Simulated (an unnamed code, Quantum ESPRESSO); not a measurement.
# AgBr (Fm-3m): zone-centre phonons, part 2 of 3

Which modes does AgBr (Fm-3m) have at the zone centre?

Quantum ESPRESSO 7.5; DFT LDA, scalar-relativistic, plane waves, JTH PAW pseudopotentials.

So far. Step 2 (A probe with smearing): A gap of 0.37 eV opens on this mesh, so the crystal is taken as an insulator; the start stands at -4.2 GPa. Step 4 (Self-consistent run for the response): The cell stands at 0.032 GPa, close enough for phonons. The relaxed cell has a = 5.584 Å (conventional setting).

The database entry behind the starting cell differs from later determinations by our own check (about 0.6 % short of the room-temperature cell), so it need not match the best structure at ambient conditions.

### Step 5. Linear response at Γ

At q = 0 one unit cell holds all displacements; symmetry groups them into irreducible representations that are solved one by one. The response to a field gives ε∞ and the Born charges, which polar modes need.

ph.in reads:

```
phonons
&INPUTPH
  prefix = 'x'
  outdir = './tmp'
  fildyn = 'g.dyn'
  tr2_ph = 1.0d-18
  epsil  = .true.
/
0.000000000 0.000000000 0.000000000
```

Started as:

```
$ OMP_NUM_THREADS=1 mpirun -n 4 ph.x -nk 4 -in ph.in > ph.out
```

Output:

```text
[banners, grids, parts of the stress and lines that vanish by symmetry left out]
[banner, memory and clock lines left out]
Program PHONON v.7.5

     ./tmp/x.save/

     file Ag.upf: wavefunction(s)  0S 5P 0P 4D 0D renormalized
     file Br.upf: wavefunction(s)  4S 0S 4P 0P renormalized

     IMPORTANT: XC functional enforced from input :
     Exchange-correlation= PW
                           (   1   4   0   0   0   0   0)
     Any further DFT definition will be discarded
     Please, verify this is what you really want

     G-vector sticks info

     Check: negative core charge=   -0.000009

     negative rho (up, down):  7.420E-06 0.000E+00
     Reading collected, re-writing distributed wavefunctions in ./tmp/

     Number and degeneracy of irreps per q-point
       N         xq(1)         xq(2)         xq(3)   N irreps
       1   0.000000000   0.000000000   0.000000000       2
        3   3

     Calculation of q =    0.0000000   0.0000000   0.0000000

     phonons

     bravais-lattice index     =            0
     lattice parameter (alat)  =       7.4617  a.u.
     unit-cell volume          =     293.7591 (a.u.)^3
     number of atoms/cell      =            2
     number of atomic types    =            2
     kinetic-energy cut-off    =      40.0000  Ry
     charge density cut-off    =     200.0000  Ry
     convergence threshold     =      1.0E-18
     beta                      =       0.7000
     number of iterations used =            4
     Exchange-correlation= PW
                           (   1   4   0   0   0   0   0)

     celldm(1)=    7.46166  celldm(2)=    0.00000  celldm(3)=    0.00000
     celldm(4)=    0.00000  celldm(5)=    0.00000  celldm(6)=    0.00000

     crystal axes: (cart. coord. in units of alat)
               a(1) = ( -0.7071  0.0000  0.7071 )
               a(2) = (  0.0000  0.7071  0.7071 )
               a(3) = ( -0.7071  0.7071  0.0000 )

     reciprocal axes: (cart. coord. in units 2 pi/alat)
               b(1) = ( -0.7071 -0.7071  0.7071 )
               b(2) = (  0.7071  0.7071  0.7071 )
               b(3) = ( -0.7071  0.7071 -0.7071 )

     Atoms inside the unit cell:

     Cartesian axes

     site n.  atom      mass           positions (alat units)
        1  Ag    107.8682   tau(    1) = (    0.00000    0.00000    0.00000  )
        2  Br     79.9040   tau(    2) = (   -0.70711    0.70711    0.70711  )

     Computing dynamical matrix for
                    q = (   0.0000000   0.0000000   0.0000000 )

     49 Sym.Ops. (with q -> -q+G )

     G cutoff =  282.0598  (  14163 G-vectors)     FFT grid: ( 36, 36, 36)
     G cutoff =  225.6478  (   9985 G-vectors)  smooth grid: ( 32, 32, 32)
     number of k points=    72
                       cart. coord. in units 2pi/alat
        k(    1) = (   0.0000000   0.0000000   0.0000000), wk =   0.0011574
        k(    2) = (  -0.0589256   0.0589256  -0.0589256), wk =   0.0092593
        k(    3) = (  -0.1178511   0.1178511  -0.1178511), wk =   0.0092593
        [... further k-points left out ...]

     PseudoPot. # 1 for Ag read from file:
     ./pseudo/Ag.upf
     Pseudo is Projector augmented-wave + core cor, Zval = 11.0
     Shape of augmentation charge: BESSEL
     Using radial grid of 1085 points,  6 beta functions with:
                l(1) =   0
                l(2) =   0
                l(3) =   1
                l(4) =   1
                l(5) =   2
                l(6) =   2
     Q(r) pseudized with 0 coefficients

     PseudoPot. # 2 for Br read from file:
     ./pseudo/Br.upf
     Pseudo is Projector augmented-wave + core cor, Zval =  7.0
     Shape of augmentation charge: BESSEL
     Using radial grid of 1062 points,  4 beta functions with:
                l(1) =   0
                l(2) =   0
                l(3) =   1
                l(4) =   1
     Q(r) pseudized with 0 coefficients

     Mode symmetry, O_h (m-3m)  point group:

     Electric field:
     Dielectric constant
     Born effective charges as d Force / d E

     Atomic displacements:
     There are    2 irreducible representations

     Representation     1      3 modes -  To be done

     Representation     2      3 modes -  To be done

     Alpha used in Ewald sum =   2.0000

     negative rho (up, down):  7.420E-06 0.000E+00

     Electric Fields Calculation

      thresh= 1.000E-02 alpha_mix =  0.700 |ddv_scf|^2 =  1.652E-07

      thresh= 4.065E-05 alpha_mix =  0.700 |ddv_scf|^2 =  1.416E-08

      thresh= 1.190E-05 alpha_mix =  0.700 |ddv_scf|^2 =  2.144E-10

      thresh= 1.464E-06 alpha_mix =  0.700 |ddv_scf|^2 =  6.191E-12

      thresh= 2.488E-07 alpha_mix =  0.700 |ddv_scf|^2 =  8.599E-14

      thresh= 2.932E-08 alpha_mix =  0.700 |ddv_scf|^2 =  8.390E-17

      thresh= 9.160E-10 alpha_mix =  0.700 |ddv_scf|^2 =  5.968E-18

      thresh= 2.443E-10 alpha_mix =  0.700 |ddv_scf|^2 =  1.035E-20

     End of electric fields calculation

          Dielectric constant in cartesian axis

          (       6.877139565      -0.000000000       0.000000000 )
          (      -0.000000000       6.877139565       0.000000000 )
          (       0.000000000       0.000000000       6.877139565 )

          Effective charges (d Force / dE) in cartesian axis without acoustic sum rule applied (asr)

           atom    1  Ag    Mean Z*:        1.50656
      Ex  (        1.50656       -0.00000        0.00000 )
      Ey  (       -0.00000        1.50656       -0.00000 )
      Ez  (        0.00000       -0.00000        1.50656 )
           atom    2  Br    Mean Z*:       -1.50668
      Ex  (       -1.50668       -0.00000        0.00000 )
      Ey  (       -0.00000       -1.50668       -0.00000 )
      Ez  (        0.00000       -0.00000       -1.50668 )

          Effective charges Sum: Mean:       -0.00012
             -0.00012       -0.00000        0.00000
             -0.00000       -0.00012       -0.00000
              0.00000       -0.00000       -0.00012

          Effective charges (d Force / dE) in cartesian axis with asr applied:
           atom    1  Ag    Mean Z*:        1.50662
      E*x (        1.50662        0.00000       -0.00000 )
      E*y (        0.00000        1.50662        0.00000 )
      E*z (       -0.00000       -0.00000        1.50662 )
           atom    2  Br    Mean Z*:       -1.50662
      E*x (       -1.50662       -0.00000        0.00000 )
      E*y (       -0.00000       -1.50662       -0.00000 )
      E*z (        0.00000        0.00000       -1.50662 )

     Representation #   1 modes #   1   2   3

     Self-consistent Calculation

      thresh= 1.000E-02 alpha_mix =  0.700 |ddv_scf|^2 =  2.309E-07

      thresh= 4.805E-05 alpha_mix =  0.700 |ddv_scf|^2 =  2.178E-08

      thresh= 1.476E-05 alpha_mix =  0.700 |ddv_scf|^2 =  2.349E-10

      thresh= 1.533E-06 alpha_mix =  0.700 |ddv_scf|^2 =  6.619E-13

      thresh= 8.136E-08 alpha_mix =  0.700 |ddv_scf|^2 =  3.873E-15

      thresh= 6.223E-09 alpha_mix =  0.700 |ddv_scf|^2 =  1.640E-16

[...]
End of self-consistent calculation

     Convergence has been achieved

     Representation #   2 modes #   4   5   6

     Self-consistent Calculation

[...]
thresh= 1.172E-04 alpha_mix =  0.700 |ddv_scf|^2 =  8.216E-08

      thresh= 2.866E-05 alpha_mix =  0.700 |ddv_scf|^2 =  8.202E-10

      thresh= 2.864E-06 alpha_mix =  0.700 |ddv_scf|^2 =  5.537E-12

      thresh= 2.353E-07 alpha_mix =  0.700 |ddv_scf|^2 =  7.269E-14

      thresh= 2.696E-08 alpha_mix =  0.700 |ddv_scf|^2 =  6.888E-17

      thresh= 8.299E-10 alpha_mix =  0.700 |ddv_scf|^2 =  2.920E-18

      thresh= 1.709E-10 alpha_mix =  0.700 |ddv_scf|^2 =  4.243E-21

     End of self-consistent calculation

     Convergence has been achieved

     Number of q in the star =    1
     List of q in the star:
          1   0.000000000   0.000000000   0.000000000

          Dielectric constant in cartesian axis

          (       6.877139565      -0.000000000       0.000000000 )
          (      -0.000000000       6.877139565       0.000000000 )
          (       0.000000000       0.000000000       6.877139565 )

          Effective charges (d Force / dE) in cartesian axis without acoustic sum rule applied (asr)

           atom    1  Ag    Mean Z*:        1.50656
      Ex  (        1.50656       -0.00000        0.00000 )
      Ey  (       -0.00000        1.50656       -0.00000 )
      Ez  (        0.00000       -0.00000        1.50656 )
           atom    2  Br    Mean Z*:       -1.50668
      Ex  (       -1.50668       -0.00000        0.00000 )
      Ey  (       -0.00000       -1.50668       -0.00000 )
      Ez  (        0.00000       -0.00000       -1.50668 )

          Effective charges Sum: Mean:       -0.00012
             -0.00012       -0.00000        0.00000
             -0.00000       -0.00012       -0.00000
              0.00000       -0.00000       -0.00012

          Effective charges (d Force / dE) in cartesian axis with asr applied:
           atom    1  Ag    Mean Z*:        1.50662
      E*x (        1.50662        0.00000       -0.00000 )
      E*y (        0.00000        1.50662        0.00000 )
      E*z (       -0.00000       -0.00000        1.50662 )
           atom    2  Br    Mean Z*:       -1.50662
      E*x (       -1.50662       -0.00000        0.00000 )
      E*y (       -0.00000       -1.50662       -0.00000 )
      E*z (        0.00000        0.00000       -1.50662 )

     Diagonalizing the dynamical matrix

     q = (    0.000000000   0.000000000   0.000000000 )

 **************************************************************************
     freq (    1) =       0.033461 [THz] =       1.116123 [cm-1]
     freq (    2) =       0.033461 [THz] =       1.116123 [cm-1]
     freq (    3) =       0.033461 [THz] =       1.116123 [cm-1]
     freq (    4) =       2.925757 [THz] =      97.592732 [cm-1]
     freq (    5) =       2.925757 [THz] =      97.592732 [cm-1]
     freq (    6) =       2.925757 [THz] =      97.592732 [cm-1]
 **************************************************************************

     Mode symmetry, O_h (m-3m)  point group:

     freq (   1-   3) =          1.1  [cm-1]   --> T_1u G_15  G_4- I
     freq (   4-   6) =         97.6  [cm-1]   --> T_1u G_15  G_4- I
```

Numbers from this step:

```
miss of the charge sum rule                                       : 1.20e-4 e
largest acoustic frequency at the zone centre before the sum rule : 1.12 cm⁻¹
highest optical zone-centre mode (no LO-TO term)                  : 97.59 cm⁻¹
lowest optical zone-centre mode                                   : 97.59 cm⁻¹
mean high-frequency dielectric constant                           : 6.877
largest Born charge in size (third of the trace)                  : 1.507 e
```

Born charge (rows field, columns displacement), before the sum rule (e), principal values of the symmetric part by kind of site:

| atom | atoms with these values | low | middle | high | mean |
| --- | --- | --- | --- | --- | --- |
| Ag1 | 1 | 1.51 | 1.51 | 1.51 | 1.51 |
| Br2 | 1 | -1.51 | -1.51 | -1.51 | -1.51 |

In full for Ag1:

```
1.51 0.00 0.00
0.00 1.51 0.00
0.00 0.00 1.51
```

High-frequency dielectric tensor:

```
6.88 0.00 0.00
0.00 6.88 0.00
0.00 0.00 6.88
```

The acoustic modes at Γ come out as far as 1.1 cm⁻¹ from zero, where they should vanish, a small numerical error; the Born charges miss their sum rule by 1.2e-4 e, which is good.

### Step 6. Zone-centre analysis

A rigid shift of the crystal must cost nothing, but grids and finite bases break this; the acoustic sum rule is imposed before the matrix is diagonalised again. With Born charges the intensities follow, and the static dielectric tensor.

dynmat.in reads:

```
&INPUT
  fildyn = 'g.dyn'
  asr    = 'simple'
  fileig = 'dynmat.eig'
  lperm  = .true.
/
```

Started as:

```
$ dynmat.x -in dynmat.in > dynmat.out
```

Output:

```text
[banner, memory and clock lines left out]
Program DYNMAT v.7.5

     Reading Dynamical Matrix from file g.dyn
     ...Force constants read
     ...epsilon and Z* read
     A direction for q was not specified:TO-LO splitting will be absent

     Polarizability (A^3 units)
     multiply by 0.337947 for Clausius-Mossotti correction
        20.358741   -0.000000    0.000000
        -0.000000   20.358741    0.000000
         0.000000    0.000000   20.358741

     IR activities are in (D/A)^2/amu units

# mode   [cm-1]    [THz]      IR
    1     -0.00   -0.0000    0.0000
    2     -0.00   -0.0000    0.0000
    3     -0.00   -0.0000    0.0000
    4     97.59    2.9256    1.1409
    5     97.59    2.9256    1.1409
    6     97.59    2.9256    1.1409

Electronic dielectric permittivity tensor (relative, adimensional)
         6.877140   -0.000000    0.000000
        -0.000000    6.877140    0.000000
         0.000000    0.000000    6.877140

 ... with zone-center polar mode contributions
        12.746659    0.000000    0.000000
         0.000000   12.746659    0.000000
         0.000000    0.000000   12.746659
```

This step gave:

```
mean static dielectric constant : 12.75
```

Unit eigenvectors of the mass-weighted matrix after the sum rule; no LO-TO term. Modes at Γ, with each element's share of the kinetic energy:

| mode | frequency (cm⁻¹) | symmetry | Ag % | Br % |
| --- | --- | --- | --- | --- |
| 1 | 0.0 | acoustic | 57 | 43 |
| 2 | 0.0 | acoustic | 57 | 43 |
| 3 | 0.0 | acoustic | 57 | 43 |
| 4 | 97.6 | T1u | 43 | 57 |
| 5 | 97.6 | T1u | 43 | 57 |
| 6 | 97.6 | T1u | 43 | 57 |

Displacements in mode 5 (97.6 cm⁻¹), the largest set to 1:
```
Ag1  0.00  0.00 -0.74
Br2  0.00  0.00  1.00
```

Degenerate modes summed, no LO-TO term. Lines of the infrared spectrum (strongest = 100):

| position (cm⁻¹) | lines merged | label | IR intensity, relative |
| --- | --- | --- | --- |
| 98 | 3 | T1u | 100 |

Static dielectric tensor (ions relaxed, fixed cell):

```
12.75  0.00  0.00
 0.00 12.75  0.00
 0.00  0.00 12.75
```

The rule moves no optical mode by more than 0.1 cm⁻¹.

### Step 7. The LO-TO splitting (1 0 0)

A longitudinal polar mode sets up a macroscopic field that stiffens it; the term hangs on the direction from which q goes to zero.

dynmat.in reads:

```
&INPUT
  fildyn = 'g.dyn'
  asr    = 'simple'
  fileig = 'dynmat.eig'
  q(1)   = 1.0
  q(2)   = 0.0
  q(3)   = 0.0
/
```

Started as:

```
$ dynmat.x -in dynmat.in > dynmat.out
```

Output:

```text
[banner, memory and clock lines left out]
Program DYNMAT v.7.5

     Reading Dynamical Matrix from file g.dyn
     ...Force constants read
     ...epsilon and Z* read

     Polarizability (A^3 units)
     multiply by 0.337947 for Clausius-Mossotti correction
        20.358741   -0.000000    0.000000
        -0.000000   20.358741    0.000000
         0.000000    0.000000   20.358741

     IR activities are in (D/A)^2/amu units

# mode   [cm-1]    [THz]      IR
    1     -0.00   -0.0000    0.0000
    2      0.00    0.0000    0.0000
    3      0.00    0.0000    0.0000
    4     97.59    2.9256    1.1409
    5     97.59    2.9256    1.1409
    6    132.86    3.9830    1.1409
```

This step gave:

```yaml
highest_mode_moved_by_the_lo_to_term: 132.9 cm⁻¹
```

Zone-centre frequencies as printed; negative means imaginary. Modes:

| mode | frequency (cm⁻¹) |
| --- | --- |
| 1 | 0 |
| 2 | 0 |
| 3 | 0 |
| 4 | 97.59 |
| 5 | 97.59 |
| 6 | 132.9 |

The field moves one mode, from 98 to 133 cm⁻¹; the others stay.

(Part 2 of 3 ends here.)

[Host names and launcher messages were left out of these logs when they were recorded.]

[Logs are printed without paths, hosts, clocks, repeated set-up lines and the standing remarks that a program may print on its own settings, such as how far it seeks lower states.]

[Hosts, paths, dates, database ids (printed as entryN), source tags and the programs' standing remarks are cut or masked in the printed files.]
